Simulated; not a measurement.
# Collinear magnetic orders of BeCr2O4, part 2 of 3

A self-consistent run ends on one state, which hangs on the start. Several orders of BeCr2O4 are therefore started and their energies compared.

Plane-wave spin-polarised DFT; first run at PBEsol with U = 3.5 eV on Cr d; each input names its own settings.

So far, largest site moment (μB): step 2 (run 1 (ferro ++++++++)) 2.50.

## (3) Start 2: antiferro +−+−−−++

Level of this step: PBEsol with U = 3.5 eV on Cr d; plane-wave spin-polarised DFT, collinear, default PAW files, self-consistent single point.

Opposed moments come next; the k mesh has the same density, so that energies compare.

The shells start from the occupation matrices of the lowest run so far, in the hope that the orders share one orbital state.

Contents of input.yaml:

```yaml
crystal:
  lattice:
    - [9.81139617, 0.0, 0.0]
    - [0.0, 5.7084067092, 0.0]
    - [0.0, 0.0, 4.542211792]
  atoms:
    - { symbol: Be, position: [0.09298666, 0.25, 0.43069202] }
    - { symbol: Be, position: [0.59298666, 0.25, 0.06930798] }
    - { symbol: Be, position: [0.90701334, 0.75, 0.56930798] }
    - { symbol: Be, position: [0.40701334, 0.75, 0.93069202] }
    - { symbol: Cr, position: [0.26972036, 0.25, 0.99740034], spin: 3.0 }
    - { symbol: Cr, position: [0.76972036, 0.25, 0.50259966], spin: -3.0 }
    - { symbol: Cr, position: [0.73027964, 0.75, 0.00259966], spin: 3.0 }
    - { symbol: Cr, position: [0.23027964, 0.75, 0.49740034], spin: -3.0 }
    - { symbol: Cr, position: [0.0, 0.0, 0.0], spin: -3.0 }
    - { symbol: Cr, position: [0.5, 0.5, 0.5], spin: -3.0 }
    - { symbol: Cr, position: [0.0, 0.5, 0.0], spin: 3.0 }
    - { symbol: Cr, position: [0.5, 0.0, 0.5], spin: 3.0 }
    - { symbol: O, position: [0.0923151, 0.25, 0.7774743] }
    - { symbol: O, position: [0.5923151, 0.25, 0.7225257] }
    - { symbol: O, position: [0.9076849, 0.75, 0.2225257] }
    - { symbol: O, position: [0.4076849, 0.75, 0.2774743] }
    - { symbol: O, position: [0.43963056, 0.25, 0.22962259] }
    - { symbol: O, position: [0.93963057, 0.25, 0.27037741] }
    - { symbol: O, position: [0.56036943, 0.75, 0.7703774] }
    - { symbol: O, position: [0.06036943, 0.75, 0.7296226] }
    - { symbol: O, position: [0.16338304, 0.47691595, 0.26033226] }
    - { symbol: O, position: [0.66338304, 0.02308405, 0.23966774] }
    - { symbol: O, position: [0.83661696, 0.97691596, 0.73966774] }
    - { symbol: O, position: [0.33661696, 0.52308405, 0.76033226] }
    - { symbol: O, position: [0.83661696, 0.52308405, 0.73966774] }
    - { symbol: O, position: [0.33661696, 0.97691596, 0.76033226] }
    - { symbol: O, position: [0.16338304, 0.02308405, 0.26033226] }
    - { symbol: O, position: [0.66338304, 0.47691595, 0.23966774] }
magnetization:
  spin_polarized: true
kpoints:
  mp_grid: { grid: [4, 4, 6] }
hamiltonian:
  xc: pbesol
  hubbard:
    occupation_matrices:
      a4_more:
        matrix:
          - [0.9873, -0.0139, 0.0, 0.011, 0.0]
          - [-0.0139, 0.5974, 0.0, 0.314, 0.0]
          - [0.0, 0.0, 0.5488, 0.0, -0.2937]
          - [0.011, 0.314, 0.0, 0.7295, 0.0]
          - [0.0, 0.0, -0.2937, 0.0, 0.7854]
      a4_less:
        matrix:
          - [0.0663, 0.0052, 0.0, -0.0033, 0.0]
          - [0.0052, 0.1629, 0.0, -0.0724, 0.0]
          - [0.0, 0.0, 0.1638, 0.0, 0.0671]
          - [-0.0033, -0.0724, 0.0, 0.132, 0.0]
          - [0.0, 0.0, 0.0671, 0.0, 0.1209]
      a5_more:
        matrix:
          - [0.9873, 0.0139, 0.0, 0.011, 0.0]
          - [0.0139, 0.5974, 0.0, -0.314, 0.0]
          - [0.0, 0.0, 0.5488, 0.0, 0.2937]
          - [0.011, -0.314, 0.0, 0.7295, 0.0]
          - [0.0, 0.0, 0.2937, 0.0, 0.7854]
      a5_less:
        matrix:
          - [0.0663, -0.0052, 0.0, -0.0033, 0.0]
          - [-0.0052, 0.1629, 0.0, 0.0724, 0.0]
          - [0.0, 0.0, 0.1638, 0.0, -0.0671]
          - [-0.0033, 0.0724, 0.0, 0.132, 0.0]
          - [0.0, 0.0, -0.0671, 0.0, 0.1209]
      a6_more:
        matrix:
          - [0.9873, -0.0139, 0.0, 0.011, 0.0]
          - [-0.0139, 0.5974, 0.0, 0.314, 0.0]
          - [0.0, 0.0, 0.5488, 0.0, -0.2937]
          - [0.011, 0.314, 0.0, 0.7295, 0.0]
          - [0.0, 0.0, -0.2937, 0.0, 0.7854]
      a6_less:
        matrix:
          - [0.0663, 0.0052, 0.0, -0.0033, 0.0]
          - [0.0052, 0.1629, 0.0, -0.0724, 0.0]
          - [0.0, 0.0, 0.1638, 0.0, 0.0671]
          - [-0.0033, -0.0724, 0.0, 0.132, 0.0]
          - [0.0, 0.0, 0.0671, 0.0, 0.1209]
      a7_more:
        matrix:
          - [0.9873, 0.0139, 0.0, 0.011, 0.0]
          - [0.0139, 0.5974, 0.0, -0.314, 0.0]
          - [0.0, 0.0, 0.5488, 0.0, 0.2937]
          - [0.011, -0.314, 0.0, 0.7295, 0.0]
          - [0.0, 0.0, 0.2937, 0.0, 0.7854]
      a7_less:
        matrix:
          - [0.0663, -0.0052, 0.0, -0.0033, 0.0]
          - [-0.0052, 0.1629, 0.0, 0.0724, 0.0]
          - [0.0, 0.0, 0.1638, 0.0, -0.0671]
          - [-0.0033, 0.0724, 0.0, 0.132, 0.0]
          - [0.0, 0.0, -0.0671, 0.0, 0.1209]
      a8_more:
        matrix:
          - [0.9861, 0.0006, 0.0402, 0.0027, 0.0289]
          - [0.0006, 0.5575, -0.0101, 0.2915, -0.0277]
          - [0.0402, -0.0101, 0.5524, -0.0221, -0.2971]
          - [0.0027, 0.2915, -0.0221, 0.7885, -0.0002]
          - [0.0289, -0.0277, -0.2971, -0.0002, 0.7822]
      a8_less:
        matrix:
          - [0.0806, -0.002, -0.0126, 0.0034, -0.0092]
          - [-0.002, 0.1794, 0.0065, -0.0733, 0.0038]
          - [-0.0126, 0.0065, 0.1864, 0.0088, 0.072]
          - [0.0034, -0.0733, 0.0088, 0.1328, 0.0036]
          - [-0.0092, 0.0038, 0.072, 0.0036, 0.1267]
      a9_more:
        matrix:
          - [0.9861, -0.0006, 0.0402, 0.0027, -0.0289]
          - [-0.0006, 0.5575, 0.0101, -0.2915, -0.0277]
          - [0.0402, 0.0101, 0.5524, -0.0221, 0.2971]
          - [0.0027, -0.2915, -0.0221, 0.7885, 0.0002]
          - [-0.0289, -0.0277, 0.2971, 0.0002, 0.7822]
      a9_less:
        matrix:
          - [0.0806, 0.002, -0.0126, 0.0034, 0.0092]
          - [0.002, 0.1794, -0.0065, 0.0733, 0.0038]
          - [-0.0126, -0.0065, 0.1864, 0.0088, -0.072]
          - [0.0034, 0.0733, 0.0088, 0.1328, -0.0036]
          - [0.0092, 0.0038, -0.072, -0.0036, 0.1267]
      a10_more:
        matrix:
          - [0.9861, 0.0006, -0.0402, 0.0027, -0.0289]
          - [0.0006, 0.5575, 0.0101, 0.2915, 0.0277]
          - [-0.0402, 0.0101, 0.5524, 0.0221, -0.2971]
          - [0.0027, 0.2915, 0.0221, 0.7885, 0.0002]
          - [-0.0289, 0.0277, -0.2971, 0.0002, 0.7822]
      a10_less:
        matrix:
          - [0.0806, -0.002, 0.0126, 0.0034, 0.0092]
          - [-0.002, 0.1794, -0.0065, -0.0733, -0.0038]
          - [0.0126, -0.0065, 0.1864, -0.0088, 0.072]
          - [0.0034, -0.0733, -0.0088, 0.1328, -0.0036]
          - [0.0092, -0.0038, 0.072, -0.0036, 0.1267]
      a11_more:
        matrix:
          - [0.9861, -0.0006, -0.0402, 0.0027, 0.0289]
          - [-0.0006, 0.5575, -0.0101, -0.2915, 0.0277]
          - [-0.0402, -0.0101, 0.5524, 0.0221, 0.2971]
          - [0.0027, -0.2915, 0.0221, 0.7885, -0.0002]
          - [0.0289, 0.0277, 0.2971, -0.0002, 0.7822]
      a11_less:
        matrix:
          - [0.0806, 0.002, 0.0126, 0.0034, -0.0092]
          - [0.002, 0.1794, 0.0065, 0.0733, -0.0038]
          - [0.0126, 0.0065, 0.1864, -0.0088, -0.072]
          - [0.0034, 0.0733, -0.0088, 0.1328, 0.0036]
          - [-0.0092, -0.0038, -0.072, 0.0036, 0.1267]
    sites:
      - { site: 4, l: d, u_eff: 3.5, starting_ns: [{ spin: up, occupation_matrix: a4_more }, { spin: down, occupation_matrix: a4_less }] }
      - { site: 5, l: d, u_eff: 3.5, starting_ns: [{ spin: up, occupation_matrix: a5_less }, { spin: down, occupation_matrix: a5_more }] }
      - { site: 6, l: d, u_eff: 3.5, starting_ns: [{ spin: up, occupation_matrix: a6_more }, { spin: down, occupation_matrix: a6_less }] }
      - { site: 7, l: d, u_eff: 3.5, starting_ns: [{ spin: up, occupation_matrix: a7_less }, { spin: down, occupation_matrix: a7_more }] }
      - { site: 8, l: d, u_eff: 3.5, starting_ns: [{ spin: up, occupation_matrix: a8_less }, { spin: down, occupation_matrix: a8_more }] }
      - { site: 9, l: d, u_eff: 3.5, starting_ns: [{ spin: up, occupation_matrix: a9_less }, { spin: down, occupation_matrix: a9_more }] }
      - { site: 10, l: d, u_eff: 3.5, starting_ns: [{ spin: up, occupation_matrix: a10_more }, { spin: down, occupation_matrix: a10_less }] }
      - { site: 11, l: d, u_eff: 3.5, starting_ns: [{ spin: up, occupation_matrix: a11_more }, { spin: down, occupation_matrix: a11_less }] }
    projectors: ortho-atomic
scf:
  occupations: { method: fermi_dirac, width: 0.02 }
  lower_state_search: "off"
checkpoint:
  write: ground.run
  compress: false
  write_wavefunctions: false
  write_every: 100000
```

Command:

```bash
dft run input.yaml --threads 32 --pin off --max-ram 92160MiB --backend cuda --events-out ev --progress --plain --runs-dir out --max-vram 78GiB
```

Numbers of over 12 decimals in the logs are rounded to 6 here.

Output:

```text
[...]
GPU FFT provider: cuFFT
GPU libraries: cuBLAS 13.8.1, cuFFT 12.4.0, cuSOLVER 12.3.2
[...]
Crystal: 28 atoms, lattice volume = 254.398 Å³
Basis set: ecut = 420 eV, 4977 PW (Γ)
Bands: 148, of which v1, the nominal top of the filled ones, is band 108 counted from 1 (107 counted from 0)
Symmetry: 2 space group operations
[...]
k-points: 52 of 96
[...]
Starting moments: Σ|m| = 24 μB on 8 of 28 sites
Starting magnetic order: altermagnet, d-wave, bulk spin-momentum locking; spin-degenerate plane through Γ normal to [0 0 1] of the run's lattice
[...]
GPU buffer pool allocated for 92160 grid points (all kernels)
[...]
SCF iter   1: F=—  HF=-36129.369336 eV  |F-HF|=—  |Δ(HF+E_count)|=         —  Δρ=4.61e-2 (↑4.61e-2 ↓4.61e-2)  dr2=8.36e0  dr2_m=2.40e0  M=0.000 μB ∫|m|=25.033 μB  β_m=1.00  ethr=3.10e-3  ⟨swp⟩=5.1  Hψ=52135  notcnv=0  defer=1046
[...]
SCF iter  14: F=-36133.672706 eV  HF=-36133.672706 eV  |F-HF|=8.33e-9  |Δ(HF+E_count)|=   4.18e-8  Δρ=2.07e-6 (↑2.07e-6 ↓2.07e-6)  dr2=3.79e-8  dr2_m=2.38e-9  M=0.000 μB ∫|m|=25.058 μB  ethr=4.63e-11  ⟨swp⟩=1.0  Hψ=38260  notcnv=0
SCF 1 converged in 14 iterations: F = -36133.672706 eV  dr2 = 3.79e-8
[...]
SCF converged after 14 iterations
Magnetization: 0.0000 μB (108.0000 up, 108.0000 down)
Absolute magnetization: 25.1097 μB (∫|ρ↑−ρ↓|, with the PAW one-centre terms)
[...]
Per-site moments (μB) at R_I (Å): [(-0.00122339, 0.649759), (0.00122339, 0.649759), (-0.00122339, 0.649759), (0.00122339, 0.649759), (2.445729, 0.813753), (-2.445729, 0.813753), (2.445729, 0.813753), (-2.445729, 0.813753), (-2.428330, 0.812386), (-2.402496, 0.812386), (2.402496, 0.812386), (2.428330, 0.812386), (-0.011839, 0.649759), (0.011839, 0.649759), (-0.011839, 0.649759), (0.011839, 0.649759), (-0.00932299, 0.689527), (0.00932298, 0.689527), (-0.00932299, 0.689527), (0.00932298, 0.689527), (-0.012535, 0.684515), (-0.0090343, 0.684515), (0.00903429, 0.684515), (0.012535, 0.684515), (-0.012535, 0.684515), (-0.0090343, 0.684515), (0.00903429, 0.684515), (0.012535, 0.684515)]
Free energy (F): -36133.672706 eV
[...]
Internal energy: -36133.672706 eV  (E = F + TS)
E sigma→0 (E₀):  -36133.672706 eV
Fermi energy:    11.170889 eV
[...]
--- Specified on-site occupations, and those of the state reported ---
  electrons in the specified blocks: 34.6676 specified, 34.6731 found
  site 10 (l=d) ↑: largest change of an orbital's occupation 0.0322; electrons 3.6667 specified, 3.6305 found; spectral distance 0.0260
  site 9 (l=d) ↓: largest change of an orbital's occupation 0.0322; electrons 3.6667 specified, 3.6305 found; spectral distance 0.0260
[...]
and 8 further, of a largest change up to 0.0216
Occupation matrices written to <dir>
```

Elapsed: 6.1 s, on 1 × NVIDIA GB200 with 32 threads of Arm Neoverse V2, shared host; peak memory 1.5 GiB.

Site moment by element, in μB:

```csv
element,atoms,mean,spread (r.m.s.),least,largest
Be,4,0.00,0.00,0.00,0.00
Cr,8,0.00,2.43,-2.45,2.45
O,16,0.00,0.01,-0.01,0.01
```

The atoms farthest from the mean of their element:

```csv
atom,"x, y, z (Å)",site moment (μB)
Cr8,"2.26, 4.28, 2.26",-2.45
Cr7,"7.17, 4.28, 0.01",2.45
Cr6,"7.55, 1.43, 2.28",-2.45
Cr5,"2.65, 1.43, 4.53",2.45
Cr12,"4.91, 0.00, 2.27",2.43
Cr9,"0.00, 0.00, 0.00",-2.43
Cr11,"0.00, 2.85, 0.00",2.40
Cr10,"4.91, 2.85, 2.27",-2.40
```

The run ends antiferromagnetic, with moments up to 2.45 μB, 3.36 meV an atom above the first run in free energy.

## (4) Run 3 (antiferro +−−++−+−)

A self-consistent run from these starting moments shows which magnetic state they lead to.

The shells start from the occupation matrices of the lowest run so far, in the hope that the orders share one orbital state.

input.yaml, as its differences from that of step 3:

```diff
@@ -12,8 +12,8 @@
     - { symbol: Cr, position: [0.76972036, 0.25, 0.50259966], spin: -3.0 }
-    - { symbol: Cr, position: [0.73027964, 0.75, 0.00259966], spin: 3.0 }
-    - { symbol: Cr, position: [0.23027964, 0.75, 0.49740034], spin: -3.0 }
-    - { symbol: Cr, position: [0.0, 0.0, 0.0], spin: -3.0 }
+    - { symbol: Cr, position: [0.73027964, 0.75, 0.00259966], spin: -3.0 }
+    - { symbol: Cr, position: [0.23027964, 0.75, 0.49740034], spin: 3.0 }
+    - { symbol: Cr, position: [0.0, 0.0, 0.0], spin: 3.0 }
     - { symbol: Cr, position: [0.5, 0.5, 0.5], spin: -3.0 }
     - { symbol: Cr, position: [0.0, 0.5, 0.0], spin: 3.0 }
-    - { symbol: Cr, position: [0.5, 0.0, 0.5], spin: 3.0 }
+    - { symbol: Cr, position: [0.5, 0.0, 0.5], spin: -3.0 }
     - { symbol: O, position: [0.0923151, 0.25, 0.7774743] }
@@ -157,8 +157,8 @@
       - { site: 5, l: d, u_eff: 3.5, starting_ns: [{ spin: up, occupation_matrix: a5_less }, { spin: down, occupation_matrix: a5_more }] }
-      - { site: 6, l: d, u_eff: 3.5, starting_ns: [{ spin: up, occupation_matrix: a6_more }, { spin: down, occupation_matrix: a6_less }] }
-      - { site: 7, l: d, u_eff: 3.5, starting_ns: [{ spin: up, occupation_matrix: a7_less }, { spin: down, occupation_matrix: a7_more }] }
-      - { site: 8, l: d, u_eff: 3.5, starting_ns: [{ spin: up, occupation_matrix: a8_less }, { spin: down, occupation_matrix: a8_more }] }
+      - { site: 6, l: d, u_eff: 3.5, starting_ns: [{ spin: up, occupation_matrix: a6_less }, { spin: down, occupation_matrix: a6_more }] }
+      - { site: 7, l: d, u_eff: 3.5, starting_ns: [{ spin: up, occupation_matrix: a7_more }, { spin: down, occupation_matrix: a7_less }] }
+      - { site: 8, l: d, u_eff: 3.5, starting_ns: [{ spin: up, occupation_matrix: a8_more }, { spin: down, occupation_matrix: a8_less }] }
       - { site: 9, l: d, u_eff: 3.5, starting_ns: [{ spin: up, occupation_matrix: a9_less }, { spin: down, occupation_matrix: a9_more }] }
       - { site: 10, l: d, u_eff: 3.5, starting_ns: [{ spin: up, occupation_matrix: a10_more }, { spin: down, occupation_matrix: a10_less }] }
-      - { site: 11, l: d, u_eff: 3.5, starting_ns: [{ spin: up, occupation_matrix: a11_more }, { spin: down, occupation_matrix: a11_less }] }
+      - { site: 11, l: d, u_eff: 3.5, starting_ns: [{ spin: up, occupation_matrix: a11_less }, { spin: down, occupation_matrix: a11_more }] }
     projectors: ortho-atomic
```

Output:

```text
[...]
GPU FFT provider: cuFFT
GPU libraries: cuBLAS 13.8.1, cuFFT 12.4.0, cuSOLVER 12.3.2
[...]
Crystal: 28 atoms, lattice volume = 254.398 Å³
Basis set: ecut = 420 eV, 4977 PW (Γ)
Bands: 148, of which v1, the nominal top of the filled ones, is band 108 counted from 1 (107 counted from 0)
Symmetry: 2 space group operations
[...]
Free energy (F): -36133.648225 eV
[...]
Internal energy: -36133.648225 eV  (E = F + TS)
E sigma→0 (E₀):  -36133.648225 eV
Fermi energy:    11.138052 eV
[...]
--- Specified on-site occupations, and those of the state reported ---
  electrons in the specified blocks: 34.6676 specified, 34.6652 found
[...]
and 8 further, of a largest change up to 0.0095
Occupation matrices written to <dir>
[key lines of the parts left out:]
SCF converged after 13 iterations
Magnetization: 0.0000 μB (108.0000 up, 108.0000 down)
```

The job ended after 5.9 s (1 × NVIDIA GB200 with 32 threads; peak memory 1.6 GiB; 54 s of CPU time).

Site moment by element, in μB:

```csv
element,atoms,mean,spread (r.m.s.),least,largest
Be,4,0.00,0.00,0.00,0.00
Cr,8,0.00,2.45,-2.48,2.48
O,16,0.00,0.03,-0.05,0.05
```

The atoms farthest from the mean of their element:

```csv
atom,"x, y, z (Å)",site moment (μB)
Cr7,"7.17, 4.28, 0.01",-2.48
Cr8,"2.26, 4.28, 2.26",2.48
Cr5,"2.65, 1.43, 4.53",2.46
Cr6,"7.55, 1.43, 2.28",-2.46
Cr12,"4.91, 0.00, 2.27",-2.44
Cr11,"0.00, 2.85, 0.00",2.44
Cr10,"4.91, 2.85, 2.27",-2.44
Cr9,"0.00, 0.00, 0.00",2.44
```

The run ends antiferromagnetic, with moments up to 2.48 μB, 4.23 meV an atom above the first run in free energy.

## (5) Order 4, typed as antiferro +−+−+−+−

The density is converged from the given moments; the state reached depends on that start.

To compare like with like, the orbital state of the lowest run so far is carried over.

input.yaml, as its differences from that of step 4:

```diff
@@ -12,4 +12,4 @@
     - { symbol: Cr, position: [0.76972036, 0.25, 0.50259966], spin: -3.0 }
-    - { symbol: Cr, position: [0.73027964, 0.75, 0.00259966], spin: -3.0 }
-    - { symbol: Cr, position: [0.23027964, 0.75, 0.49740034], spin: 3.0 }
+    - { symbol: Cr, position: [0.73027964, 0.75, 0.00259966], spin: 3.0 }
+    - { symbol: Cr, position: [0.23027964, 0.75, 0.49740034], spin: -3.0 }
     - { symbol: Cr, position: [0.0, 0.0, 0.0], spin: 3.0 }
@@ -157,4 +157,4 @@
       - { site: 5, l: d, u_eff: 3.5, starting_ns: [{ spin: up, occupation_matrix: a5_less }, { spin: down, occupation_matrix: a5_more }] }
-      - { site: 6, l: d, u_eff: 3.5, starting_ns: [{ spin: up, occupation_matrix: a6_less }, { spin: down, occupation_matrix: a6_more }] }
-      - { site: 7, l: d, u_eff: 3.5, starting_ns: [{ spin: up, occupation_matrix: a7_more }, { spin: down, occupation_matrix: a7_less }] }
+      - { site: 6, l: d, u_eff: 3.5, starting_ns: [{ spin: up, occupation_matrix: a6_more }, { spin: down, occupation_matrix: a6_less }] }
+      - { site: 7, l: d, u_eff: 3.5, starting_ns: [{ spin: up, occupation_matrix: a7_less }, { spin: down, occupation_matrix: a7_more }] }
       - { site: 8, l: d, u_eff: 3.5, starting_ns: [{ spin: up, occupation_matrix: a8_more }, { spin: down, occupation_matrix: a8_less }] }
```

Output:

```text
[...]
GPU FFT provider: cuFFT
GPU libraries: cuBLAS 13.8.1, cuFFT 12.4.0, cuSOLVER 12.3.2
[...]
Crystal: 28 atoms, lattice volume = 254.398 Å³
Basis set: ecut = 420 eV, 4977 PW (Γ)
Bands: 148, of which v1, the nominal top of the filled ones, is band 108 counted from 1 (107 counted from 0)
Symmetry: 4 space group operations
[...]
k-points: 42 of 96
[...]
Free energy (F): -36133.475518 eV
[...]
Internal energy: -36133.475518 eV  (E = F + TS)
E sigma→0 (E₀):  -36133.475518 eV
Fermi energy:    11.183240 eV
[...]
--- Specified on-site occupations, and those of the state reported ---
  electrons in the specified blocks: 34.6676 specified, 34.6620 found
[...]
and 8 further, of a largest change up to 0.0151
Occupation matrices written to <dir>
[key lines of the parts left out:]
SCF converged after 14 iterations
Magnetization: 0.0000 μB (108.0000 up, 108.0000 down)
```

Elapsed: 5.3 s, on 1 × NVIDIA GB200 with 32 threads; peak memory 1.6 GiB.

The run ends antiferromagnetic, with moments up to 2.44 μB, 10.4 meV an atom above the first run in free energy.

(Continued in part 3 of 3.)

[Logs and program files are shortened in this print: banners, set-up blocks, solver, clock and traceback lines can be left out without a mark of their own.]

[Logs are printed without paths, hosts, clocks, repeated set-up lines and the standing remarks that a program may print on its own settings, such as how far it seeks lower states.]

[Hosts, paths, dates, database ids (printed as entryN), source tags and the programs' standing remarks are cut or masked in the printed files.]

[Where a cell is said to come from a database of computed structures, the database is the Materials Project.]
